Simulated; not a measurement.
# TiNi (Pm-3m): a soft mode frozen in, part 3 of 3

Aim: this structure of TiNi (Pm-3m) is to be tested for unstable modes, and one is followed downhill.

DFT PBEsol, scalar-relativistic, plane waves, PAW.

So far. Step 5 (Energy along the mode, all amplitudes (two of the runs …): The lowest of the steps tried is at 0.14 Å, 3.06 meV/atom below the parent; the bottom of the well need not coincide with a step. Step 7 (The new phase in its own primitive cell): The largest force component left is 0.14 meV/Å and the pressure is -0.001 GPa, within the tolerances set. The cell now holds 13.06 Å³/atom. The relaxed cell has a, b, c = 6.250, 8.081, 4.138 Å (conventional setting).

## (8) Modes of the new phase, k-mesh 8×8×8

A relaxed structure may still be a saddle point, so its zone-centre modes are computed. No field response is asked, since the mesh shows no gap.

Contents of input.yaml:

```yaml
crystal:
  lattice:
    - [3.1248271425, -4.040667661, 0.0]
    - [3.1248271425, 4.040667661, 0.0]
    - [0.0, 0.0, 4.1378805094]
  atoms:
    - { symbol: Ti, position: [0.8891989982, 0.1108010018, 0.25] }
    - { symbol: Ti, position: [0.1108010018, 0.8891989982, 0.75] }
    - { symbol: Ti, position: [0.3535716444, 0.6464283556, 0.25] }
    - { symbol: Ti, position: [0.6464283556, 0.3535716444, 0.75] }
    - { symbol: Ni, position: [0.5991938763, 0.8297764493, 0.75] }
    - { symbol: Ni, position: [0.8297764493, 0.5991938763, 0.25] }
    - { symbol: Ni, position: [0.1702235507, 0.4008061237, 0.75] }
    - { symbol: Ni, position: [0.4008061237, 0.1702235507, 0.25] }
kpoints:
  mp_grid: { grid: [8, 8, 8] }
hamiltonian:
  xc: pbesol
scf:
  occupations: { method: methfessel_paxton, width: 0.15 }
output:
  eigenvalues: true
phonons:
  method: dfpt
```

The run is started by

```
> dft run input.yaml --threads 4 --pin off --max-ram 7168MiB --backend cpu --events-out ev --progress --plain --runs-dir out
```

Numbers of over 12 decimals in the logs are rounded to 6 here.

Output:

```text
zone centre: on kpoints.mp_grid the ground state, and the responses unless they are solved on pairs of k-points, stand on 170 of the mesh's 512 k-points, reduced under 2 symmetry operations, with k and −k counted as one. Each operation leaves every solved displacement unchanged or reverses it
Engine: dft, aarch64-unknown-linux-gnu
Pseudopotentials: kind: paw
Pseudopotential: Ti, paw, valence charge 12, recommended cutoff 420 eV (normal), Ti.paw
Pseudopotential: Ni, paw, valence charge 18, recommended cutoff 420 eV (normal), Ni.paw
Functional definition: PBEsol
  exchange = pbesol_x
  correlation = pbesol_c
Crystal: 8 atoms, lattice volume = 104.493 Å³
Basis set: ecut = 420 eV, 2023 PW (Γ), exchange–correlation on 72×72×60 points (8 copies of the dense FFT grid, shifted against one another)
Bands: 72, of which v1, the nominal top of the filled ones, is band 60 counted from 1 (59 counted from 0)
Symmetry: 8 space group operations
k-points: 170 of 512 (irreducible under 2 space group operations, time reversal used)
Non-local potential: Ti, projectors of the file, l = 0: 3, l = 1: 2, l = 2: 3, l = 3: 1
Non-local potential: Ni, projectors of the file, l = 0: 3, l = 1: 2, l = 2: 3, l = 3: 1
PAW form: soft (Blöchl's): semilocal exchange-correlation on the pseudo side does not see the compensation charge
PAW frozen core: Ti, regenerated for the run's functional, and the local potential with it (the file was generated under x = pbe(κ = 0.804, μ = 0.219515), c = pbe(β = 0.066725))
PAW frozen core: Ni, regenerated for the run's functional, and the local potential with it (the file was generated under x = pbe(κ = 0.804, μ = 0.219515), c = pbe(β = 0.066725))
PAW one-centre angular grid: Ti, 590 points (default); XC on 64 Gauss nodes
PAW one-centre angular grid: Ni, 590 points (default); XC on 64 Gauss nodes
Initial density: superposition of atomic densities (neutral atoms: chi_scale 0, normalization atom), corrected by the library's trained network
Initial wavefunctions: pseudopotential atomic-orbital guess
Functional: x = pbesol(κ = 0.804, μ = 0.123457), c = pbesol(β = 0.046)
SCF iter   1: F=—  HF=-33118.660060 eV  |F-HF|=—  |Δ(HF+E_count)|=         —  Δρ=2.94e-2  dr2=5.81e-1  ethr=1.77e-3  ⟨swp⟩=4.2  Hψ=36546  notcnv=0
preconditioner: auto → Kerker (q_TF=auto, 2.792 Å⁻¹)  [metal: Δε(μ)=0.009 eV  Ē_g=3.795 eV  σ=0.150 eV  W_gap=0.05  n_scr=34 (ndim 8)  ℏωp=27.2 eV  f_vac=0.000  D(μ)=8.94/eV (n_scr^D=94)]
SCF iter   2: F=—  HF=-33118.603362 eV  |F-HF|=—  |Δ(HF+E_count)|=   5.67e-2  S|Δr|=    0.00e0  Δρ=6.04e-3  dr2=2.98e-2  ethr=4.84e-4  ⟨swp⟩=2.4  Hψ=17650  notcnv=0  defer=465
SCF iter   3: F=—  HF=-33118.600444 eV  |F-HF|=—  |Δ(HF+E_count)|=   2.92e-3  S|Δr|=    0.00e0  Δρ=2.36e-3  dr2=4.99e-3  ethr=2.48e-5  ⟨swp⟩=1.1  Hψ=11826  notcnv=0  defer=465
SCF iter   4: F=—  HF=-33118.600024 eV  |F-HF|=—  |Δ(HF+E_count)|=   4.20e-4  S|Δr|=    0.00e0  Δρ=4.78e-4  dr2=1.55e-4  ethr=4.16e-6  ⟨swp⟩=2.0  Hψ=17186  notcnv=0  defer=465
SCF iter   5: F=—  HF=-33118.600035 eV  |F-HF|=—  |Δ(HF+E_count)|=   1.07e-5  S|Δr|=    0.00e0  Δρ=9.03e-5  dr2=8.24e-6  ethr=1.29e-7  ⟨swp⟩=2.0  Hψ=17050  notcnv=0  defer=465
SCF iter   6: F=—  HF=-33118.600040 eV  |F-HF|=—  |Δ(HF+E_count)|=   5.41e-6  S|Δr|=    0.00e0  Δρ=3.95e-5  dr2=1.24e-6  ethr=6.86e-9  ⟨swp⟩=2.0  Hψ=16671  notcnv=0  defer=465
SCF iter   7: F=—  HF=-33118.600040 eV  |F-HF|=—  |Δ(HF+E_count)|=   5.68e-8  S|Δr|=    0.00e0  Δρ=6.77e-6  dr2=4.69e-8  ethr=1.03e-9  ⟨swp⟩=2.4  Hψ=15547  notcnv=0  defer=465
SCF iter   8: F=—  HF=-33118.600040 eV  |F-HF|=—  |Δ(HF+E_count)|=   6.26e-9  S|Δr|=    0.00e0  Δρ=2.62e-6  dr2=7.88e-9  ethr=3.90e-11  ⟨swp⟩=2.0  Hψ=18731  notcnv=0  defer=465
SCF iter   9: F=—  HF=-33118.600040 eV  |F-HF|=—  |Δ(HF+E_count)|=  8.44e-10  S|Δr|=    0.00e0  Δρ=5.70e-7  dr2=2.67e-10  ethr=6.57e-12  ⟨swp⟩=2.4  Hψ=18954  notcnv=0  defer=465
SCF iter  10: F=—  HF=-33118.600040 eV  |F-HF|=—  |Δ(HF+E_count)|=  3.64e-11  S|Δr|=    0.00e0  Δρ=2.46e-7  dr2=4.76e-11  ethr=1.00e-12  ⟨swp⟩=1.4  Hψ=13455  notcnv=0  defer=465
SCF iter  11: F=-33118.600040 eV  HF=-33118.600040 eV  |F-HF|=7.28e-12  |Δ(HF+E_count)|=  7.28e-12  S|Δr|=    0.00e0  Δρ=4.71e-8  dr2=2.49e-12  ethr=1.00e-12  ⟨swp⟩=9.7  Hψ=58855  notcnv=0
SCF 1 converged in 11 iterations: F = -33118.600040 eV  dr2 = 2.49e-12
[...]
DFPT response loops at Γ: preconditioner auto → Kerker (q_TF=auto, 2.792 Å⁻¹) (partly filled bands, converged f_vac=0.000); β = 1.00, the filter's whole step (`scf.mixing.beta` (0.50) is not read by the response loops under this deck's `scf.mixing.preconditioner`; to damp them name `kerker` or `kerker_dos`, under which they read `scf.mixing.beta`, and type it under 1.00, their step now; both keys bind the ground state too); Broyden in place of MSR1
```

It took 11 min on 4 threads of Arm Neoverse V2, shared host; peak memory 4.2 GiB.

The run was cut off at the time limit after its SCF cycle had converged; no result of it is taken.

The program's message: “Warning: RAYON”

## (9) The phases reached

The phases reached along the modes that were followed are set side by side.

Energies are those of the first relaxation, on the mesh of the frozen mode; space group, volume and gap are those of the last relaxation. Phases, by row:

```
                  mode frozen in  space group  energy from parent (meV/atom)  volume (Å³/atom)  gap on mesh (eV)  lowest zone-centre optical mode (cm⁻¹)  largest shift (Å)
                          parent        Pm-3m                              0             13.09                 0                                       –                  –
   q = (0, -0.5, -0.5), 93i cm⁻¹         Pmma                         -36.67             12.98                 0                                   116.4              0.315
   q = (0, -0.5, -0.5), 93i cm⁻¹         Cmmm                         -19.65             13.07                 0                                    80.4              0.225
   q = (0, -0.5, -0.5), 93i cm⁻¹         Pmma                         -36.67             12.98                 0                                   116.4              0.315
q = (0.25, 0.25, -0.5), 77i cm⁻¹         Cmcm                         -22.05             13.06                 0                                       –              0.235
```

## (10) Results

* unstable mode of the parent: q = (0.25, 0.25, -0.5), 77i cm⁻¹
* depth at the lowest point sampled: 3.06 meV/atom
* largest atomic shift at that point: 0.14 Å
* space group reached (within 0.01 Å): Cmcm
* energy gained over the parent (first relaxation, on the mesh of the frozen mode): 22.0 meV/atom
* volume per atom, phase reached: 13.1 Å³

Along this mode the structure falls into Cmcm, 22.0 meV/atom below the parent. At the parent's cell the well is 3.061 meV/atom deep on the steps tried, with its lowest point at a shift of 0.14 Å. Relaxing atoms and cell changes the gain by +18.98 meV/atom against the lowest step (energies at zero smearing). Most of the total comes from this relaxation. The modes of the phase reached were not computed on this path. Of the 4 patterns followed to their end from this parent, this one ends 14.6 meV/atom above the lowest, Pmma. Each path keeps the symmetry of its pattern, so a lower phase may lie along a pattern not tried. With no gap, or one that is small against the smearing, the frequencies hang on the k mesh and the smearing, most of all near Kohn anomalies. The phonon runs are without spin polarisation, although Ni often carries a moment.

[Logs are printed without paths, hosts, clocks, repeated set-up lines and the standing remarks that a program may print on its own settings, such as how far it seeks lower states.]

[Hosts, paths, dates, database ids (printed as entryN), source tags and the programs' standing remarks are cut or masked in the printed files.]
